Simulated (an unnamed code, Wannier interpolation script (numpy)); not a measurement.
**LuSb: Hall response under strain**

Aim: follow the Hall conductivities of LuSb as the cell is strained.

Calculated with the unnamed code; PBE, plane waves, spinors with spin–orbit coupling; Wannier interpolation.

Report form: the programs' logs are mostly left out.

## 1. The structure

Symmetry: Fm-3m, No. 225, cubic system. Conventional cell: a = 6.079 Å, b = 6.079 Å, c = 6.079 Å, α = 90.00°, β = 90.00°, γ = 90.00°. Lu has 6 Sb at 3.04 Å nearest. Nearest to Sb lie 6 Lu at 3.04 Å. Farther neighbours are not listed.

The cell is taken from the Materials Project. The cell comes from a database of computed structures and need not be a phase that has been made.

## 2. Self-consistent run, the unnamed code

Without spin–orbit coupling the spin Hall conductivity of a non-magnetic crystal vanishes, so the run uses two-component states. It also sets the energy scale for the windows of the Wannier step. A path through the zone is solved too, as a test for the model.

The input, input.yaml:

```yaml
crystal:
  lattice:
    - [0.0, 3.0393308489, 3.0393308489]
    - [3.0393308489, 0.0, 3.0393308489]
    - [3.0393308489, 3.0393308489, 0.0]
  atoms:
    - { symbol: Lu, position: [0.0, 0.0, 0.0] }
    - { symbol: Sb, position: [0.5, 0.5, 0.5] }
kpoints:
  mp_grid: { grid: [6, 6, 6] }
  band_path:
    path:
      - [0.0, 0.0, 0.0]
      - [0.5, 0.0, 0.5]
      - [0.625, 0.25, 0.625]
      - [0.375, 0.375, 0.75]
      - [0.0, 0.0, 0.0]
      - [0.5, 0.5, 0.5]
    npoints: 15
scf:
  occupations: { method: fermi_dirac, width: 0.05 }
  n_extra_bands: 20
  max_iter: 120
hamiltonian:
  xc: pbe
magnetization:
  noncollinear: true
  spin_orbit: true
output:
  write_bands: true
  eigenvalues: true
checkpoint:
  write: ck
```

Started as:

```console
> dft run input.yaml --threads 2 --pin off --max-ram 5120MiB --backend cpu --events-out ev --progress --plain --runs-dir out
```

Wall time 20 s (2 threads of Arm Neoverse V2, shared host); peak memory 0.59 GiB; 40 s of CPU time.

Read from the output:

* Fermi energy: 12.28 eV

The run, held to time reversal, converged; its Fermi energy lies at 12.28 eV on this program's zero.

## 3. Wannier functions

The dense sums are done on a tight-binding model made from this coarse mesh. The frozen window covers the Fermi energy, where the model has to be best; the outer window reaches high to give the trial orbitals states to project on.

Trial orbitals: Lu 6s, Lu 6p, Lu 5d, Lu 4f, Sb 5s and Sb 5p (40 spinor functions). The windows are counted from the Fermi energy of the run before: outer to 26.9 eV above it, frozen to 3.0 eV.

input.yaml, the sections that differ from step 2:

```yaml
kpoints:
  mp_grid: { grid: [6, 6, 6] }
checkpoint:
  read: ck
output:
  wannier:
    kmesh: [4, 4, 4]
    projections:
      - { species: Lu, l: s, shell: 6 }
      - { species: Lu, l: p, shell: 6 }
      - { species: Lu, l: d, shell: 5 }
      - { species: Lu, l: f, shell: 4 }
      - { species: Sb, l: s, shell: 5 }
      - { species: Sb, l: p, shell: 5 }
    seedname: w
    disentanglement: { window: [1.84, 39.21], frozen_window: [1.84, 15.28] }
# crystal, scf, hamiltonian, magnetization: as in step 2
```

Elapsed: 38 s, on 2 threads; peak memory 0.93 GiB; 72 s of CPU time.

The run warns that some states missed the solver's threshold; the test on the path below shows whether that reached the model.

The run wrote the overlaps, projections and energies for the next step.

## 4. Sums over the zone

Now the model is summed over the zone. Several meshes show the convergence; the finer ones use the symmetry of the state to skip equivalent points.

A script picks the subspace from the projections, lowers the spread by a short descent, and takes spin and orbital operators from the orthonormalised projections. Pairs of states closer than 0.02 eV are damped in the spin and orbital sums (the key broadening serves the optics alone). Meshes are rounded to multiples of the Wannier mesh, and the results are averaged over the point group, which imposes its zeros and equalities. The tops of the windows are set anew from the energies on the Wannier mesh. The key l_leaves_out drops the listed p shells from the orbital operator. 

The input, berry.in:

```
seed = w
model = projections
fermi_energy = 12.27791
temperature = 300
threads = 2
electrons = 22
meshes = 20 20 20  40 40 40  60 60 60
reduce_mesh = true
outer_window = 1.84 38.94
frozen_window = 1.84 15.28
subspace_iterations = 15
spread_steps = 150
start = atomic
l_leaves_out = 2  # p shells of the metals
broadening = 0.1
bands_file = bands.tsv
path = 0 0 0  0.5 0 0.5  0.625 0.25 0.625  0.375 0.375 0.75  0 0 0  0.5 0.5 0.5
check_window = 1.5
```

Started as:

```console
> python berry.py berry.in
```

Elapsed: 41 s, on 2 threads; peak memory 0.43 GiB.

Counting electrons on the dense mesh moves the Fermi energy by +126 meV from the typed one; the mesh and smearing of the self-consistent run and the miss of the model all enter. All sums of the script use the moved value.

The model follows the run's bands within 1.5 eV of the Fermi energy to 42 meV r.m.s. and 164 meV at worst, inside the 50 and 400 meV that were set as limits.

On the meshes from coarse to fine the spin Hall component z:xy at 300 K reads 44, 46 and 45 (hbar/e) S/cm. The last step changes it by about 3 %, so at the Fermi energy the sum has settled for this model.

T = 300 K, mesh [60, 60, 60]. Spin Hall conductivity, z:xy = x:yz = y:zx against shift of the Fermi energy, zero at the neutral filling:

shift of the Fermi energy (eV), spin Hall conductivity, z:xy = x:yz = y:zx ((hbar/e) S/cm) and a bar from the least value:
```
    -1.50        249 ##############################
    -1.40        222 ############################
    -1.35        205 ###########################
    -1.25        166 #########################
    -1.20        151 ########################
    -1.10        124 ######################
    -1.00        104 #####################
    -0.95         97 ####################
    -0.85         92 ####################
    -0.75        106 #####################
    -0.70        126 ######################
    -0.60        168 #########################
    -0.55        172 #########################
    -0.45        155 ########################
    -0.35        126 ######################
    -0.30        112 #####################
    -0.20         88 ####################
    -0.10         67 ##################
    -0.05         55 ##################
     0.00         45 #################
     0.05         34 ################
     0.10         22 ################
     0.20          3 ##############
     0.30        -15 #############
     0.35        -22 #############
     0.45        -38 ############
     0.55        -50 ###########
     0.60        -56 ###########
     0.70        -67 ##########
     0.75        -74 #########
     0.85        -83 #########
     0.95       -100 ########
     1.00       -105 ########
     1.10       -118 #######
     1.20       -149 #####
     1.25       -165 ####
     1.35       -185 ##
     1.40       -195 ##
     1.50       -223
```

## 5. SCF on spinors, the unnamed code

The cell is changed (volume strain -0.030, counted from the unstrained cell), and the chain is run anew.

The cell differs from the one that the last finished run ended in (a 4.298 → 4.255 Å, b 4.298 → 4.255 Å, c 4.298 → 4.255 Å).

input.yaml, the sections that differ from step 3:

```yaml
crystal:
  lattice:
    - [0.0, 3.00862844, 3.00862844]
    - [3.00862844, 0.0, 3.00862844]
    - [3.00862844, 3.00862844, 0.0]
  atoms:
    - { symbol: Lu, position: [0.0, 0.0, 0.0] }
    - { symbol: Sb, position: [0.5, 0.5, 0.5] }
kpoints:
  mp_grid: { grid: [6, 6, 6] }
  band_path:
    path:
      - [0.0, 0.0, 0.0]
      - [0.5, 0.0, 0.5]
      - [0.625, 0.25, 0.625]
      - [0.375, 0.375, 0.75]
      - [0.0, 0.0, 0.0]
      - [0.5, 0.5, 0.5]
    npoints: 15
output:
  write_bands: true
  eigenvalues: true
checkpoint:
  write: ck
# scf, hamiltonian, magnetization: as in step 3
```

Started as:

```console
> dft run input.yaml --threads 2 --pin off --max-ram 5120MiB --backend cpu --events-out ev --progress --plain --runs-dir out
```

Wall time 20 s (2 threads); peak memory 0.58 GiB.

Read from the output:

| Property | Result |
| --- | --- |
| Fermi energy | 12.72 eV |

The run, held to time reversal, converged; its Fermi energy lies at 12.72 eV on this program's zero.

## 6. Wannier functions

The Wannier step is made anew for this run.

Trial orbitals: Lu 6s, Lu 6p, Lu 5d, Lu 4f, Sb 5s and Sb 5p (40 spinor functions). The windows are counted from the Fermi energy of the run before: outer to 27.5 eV above it, frozen to 3.0 eV.

input.yaml, the sections that differ from step 5:

```yaml
kpoints:
  mp_grid: { grid: [6, 6, 6] }
checkpoint:
  read: ck
output:
  wannier:
    kmesh: [4, 4, 4]
    projections:
      - { species: Lu, l: s, shell: 6 }
      - { species: Lu, l: p, shell: 6 }
      - { species: Lu, l: d, shell: 5 }
      - { species: Lu, l: f, shell: 4 }
      - { species: Sb, l: s, shell: 5 }
      - { species: Sb, l: p, shell: 5 }
    seedname: w
    disentanglement: { window: [2.16, 40.2], frozen_window: [2.16, 15.72] }
# crystal, scf, hamiltonian, magnetization: as in step 5
```

Wall time 38 s (2 threads); peak memory 0.92 GiB; 71 s of CPU time.

The run warns that some states missed the solver's threshold; the test on the path below shows whether that reached the model.

The run wrote the overlaps, projections and energies for the next step.

## 7. Sums over the zone

The script again builds its own model from the overlaps and sums it.

berry.in: that of step 4 with these lines changed.

```diff
@@ -2,3 +2,3 @@
 model = projections
-fermi_energy = 12.27791
+fermi_energy = 12.71863
 temperature = 300
@@ -8,4 +8,4 @@
 reduce_mesh = true
-outer_window = 1.84 38.94
-frozen_window = 1.84 15.28
+outer_window = 2.16 39.89
+frozen_window = 2.16 15.72
 subspace_iterations = 15
```

Started as:

```console
> python berry.py berry.in
```

It took 41 s on 2 threads; peak memory 0.43 GiB.

Counting electrons on the dense mesh moves the Fermi energy by +134 meV from the typed one; the mesh and smearing of the self-consistent run and the miss of the model all enter. All sums of the script use the moved value.

The model follows the run's bands within 1.5 eV of the Fermi energy to 42 meV r.m.s. and 181 meV at worst, inside the 50 and 400 meV that were set as limits.

On the meshes from coarse to fine the spin Hall component z:xy at 300 K reads 30, 32 and 29 (hbar/e) S/cm. The value is small, and the last step changes it by about 3.

## 8. Self-consistent run, the unnamed code

The cell is changed (axial strain +0.080, counted from the unstrained cell), and the chain is run anew.

The cell differs from the one that the last finished run ended in (a 4.255 → 4.396 Å, b 4.255 → 4.396 Å, c 4.255 → 4.136 Å, α 60.0 → 61.9°, β 60.0 → 61.9°, γ 60.0 → 56.1°).

input.yaml, the sections that differ from step 6:

```yaml
crystal:
  lattice:
    - [0.0, 2.92459747, 3.28247732]
    - [2.92459747, 0.0, 3.28247732]
    - [2.92459747, 2.92459747, 0.0]
  atoms:
    - { symbol: Lu, position: [0.0, 0.0, 0.0] }
    - { symbol: Sb, position: [0.5, 0.5, 0.5] }
kpoints:
  mp_grid: { grid: [6, 6, 6] }
  band_path:
    path:
      - [0.0, 0.0, 0.0]
      - [0.0, 0.5, 0.5]
      - [0.25, 0.75, 0.5]
      - [0.0, 0.5, 0.0]
      - [0.0, 0.0, 0.0]
      - [0.5, 0.5, 0.0]
    npoints: 15
output:
  write_bands: true
  eigenvalues: true
checkpoint:
  write: ck
# scf, hamiltonian, magnetization: as in step 6
```

Started as:

```console
> dft run input.yaml --threads 2 --pin off --max-ram 5120MiB --backend cpu --events-out ev --progress --plain --runs-dir out
```

Run time: 25 s. Hardware: 2 threads; peak memory 0.59 GiB.

Numbers from this step:

- Fermi energy: 12.30 eV

The run, held to time reversal, converged; its Fermi energy lies at 12.30 eV on this program's zero.

## 9. Wannier functions

Trial orbitals: Lu 6s, Lu 6p, Lu 5d, Lu 4f, Sb 5s and Sb 5p (40 spinor functions). The windows are counted from the Fermi energy of the run before: outer to 26.9 eV above it, frozen to 3.0 eV.

input.yaml, the sections that differ from step 8:

```yaml
kpoints:
  mp_grid: { grid: [6, 6, 6] }
checkpoint:
  read: ck
output:
  wannier:
    kmesh: [4, 4, 4]
    projections:
      - { species: Lu, l: s, shell: 6 }
      - { species: Lu, l: p, shell: 6 }
      - { species: Lu, l: d, shell: 5 }
      - { species: Lu, l: f, shell: 4 }
      - { species: Sb, l: s, shell: 5 }
      - { species: Sb, l: p, shell: 5 }
    seedname: w
    disentanglement: { window: [1.79, 39.23], frozen_window: [1.79, 15.3] }
# crystal, scf, hamiltonian, magnetization: as in step 8
```

It took 53 s on 2 threads; peak memory 0.98 GiB; 1.7 min of CPU time.

The run warns that some states missed the solver's threshold; the test on the path below shows whether that reached the model.

The run wrote the overlaps, projections and energies for the next step.

## 10. Sums over the zone

The input, berry.in:

```
seed = w
model = projections
fermi_energy = 12.30173
temperature = 300
threads = 2
electrons = 22
meshes = 16 16 16  28 28 28  44 44 44
reduce_mesh = true
outer_window = 1.79 38.44
frozen_window = 1.79 15.30
subspace_iterations = 15
spread_steps = 150
start = atomic
broadening = 0.05
bands_file = bands.tsv
path = 0 0 0  0 0.5 0.5  0.25 0.75 0.5  0 0.5 0  0 0 0  0.5 0.5 -0
check_window = 1.5
```

Started as:

```console
> python berry.py berry.in
```

The job ended after 51 s (2 threads; peak memory 0.49 GiB; 78 s of CPU time).

Counting electrons on the dense mesh moves the Fermi energy by +128 meV from the typed one; the mesh and smearing of the self-consistent run and the miss of the model all enter. All sums of the script use the moved value.

The model follows the run's bands within 1.5 eV of the Fermi energy to 42 meV r.m.s. and 183 meV at worst, inside the 50 and 400 meV that were set as limits.

On the meshes from coarse to fine the spin Hall component z:xy at 300 K reads -412, -474 and -438 (hbar/e) S/cm. The last step changes it by about 8 %.

## 11. Side by side

```
                 run  spin Hall conductivity ((hbar/e) S/cm)  miss along the path near the Fermi energy, r.m.s. (eV)  core-minutes
          unstrained                                      45                                                  0.0418           3.3
volume strain -0.030                                      29                                                  0.0417           3.3
 axial strain +0.080                                    -438                                                  0.0419           4.3
```

The runs together, line z:xy. Spin Hall conductivity, z:xy against shift of the Fermi energy, zero at the neutral filling; values in (hbar/e) S/cm:

```
shift of the Fermi energy (eV)  unstrained  volume strain -0.030  axial strain +0.080
                         -1.50         249                   246                  399
                         -1.40         222                   215                  382
                         -1.30         186                   173                  357
                         -1.20         151                   130                  319
                         -1.10         124                  98.4                  271
                         -1.00         104                  73.6                  208
                         -0.90        92.9                  58.1                  119
                         -0.80          96                  54.4                 25.5
                         -0.65         150                   103                -91.5
                         -0.55         172                   161                 -180
                         -0.45         155                   116                 -288
                         -0.35         126                  91.2                 -376
                         -0.25         101                    73                 -462
                         -0.15        77.4                  55.5                 -506
                         -0.05        54.8                    38                 -461
                          0.00        44.7                  28.8                 -438
                          0.05        33.5                  20.8                 -425
                          0.15        12.5                   1.5                 -410
                          0.25        -6.6                   -15                 -411
                          0.35       -21.8                 -30.1                 -438
                          0.45       -37.8                 -43.8                 -458
                          0.55       -50.4                 -53.9                 -474
                          0.65       -60.9                 -65.9                 -433
                          0.80         -78                 -82.2                 -386
                          0.90       -92.9                 -91.6                 -345
                          1.00        -105                  -110                 -294
                          1.10        -118                  -132                 -234
                          1.20        -149                  -158                 -183
                          1.30        -176                  -177                 -162
                          1.40        -195                  -188                 -168
                          1.50        -223                  -212                 -193
```

The three components z:xy, x:yz and y:zx, in (ħ/e) S/cm:

```
                 run  z:xy  x:yz  y:zx
          unstrained    45    45    45
volume strain -0.030    29    29    29
 axial strain +0.080  -438    77    34
```

## 12. What came out

```
spin Hall conductivity z:xy, unstrained           : 45 (hbar/e) S/cm
spin Hall conductivity z:xy, volume strain -0.030 : 29 (hbar/e) S/cm
spin Hall conductivity z:xy, axial strain +0.080  : -438 (hbar/e) S/cm
```

In words: The component that moves most, z:xy, spans -438 to 45 (ħ/e) S/cm over the 3 runs whose values stand. Atoms moved with the cell and were not relaxed. The key l_leaves_out is set in some of the runs alone, so the orbital Hall values in their logs rest on different operators. Axial strain changes the main axis by the stated share at fixed volume. Only the intrinsic part is computed; wherever there are carriers, scattering adds side-jump and skew parts of either sign. The cell comes from a database of computed structures and need not be a phase that has been made.

[Logs and program files are shortened in this print: banners, set-up blocks, solver, clock and traceback lines can be left out without a mark of their own.]

[Logs are printed without paths, hosts, clocks, repeated set-up lines and the standing remarks that a program may print on its own settings, such as how far it seeks lower states.]

[Hosts, paths, dates, database ids (printed as entryN), source tags and the programs' standing remarks are cut or masked in the printed files.]

[Where a cell is said to come from a database of computed structures, the database is the Materials Project.]

[Lattice constants of own cells that a recipe calls measured were typed without a cited source.]
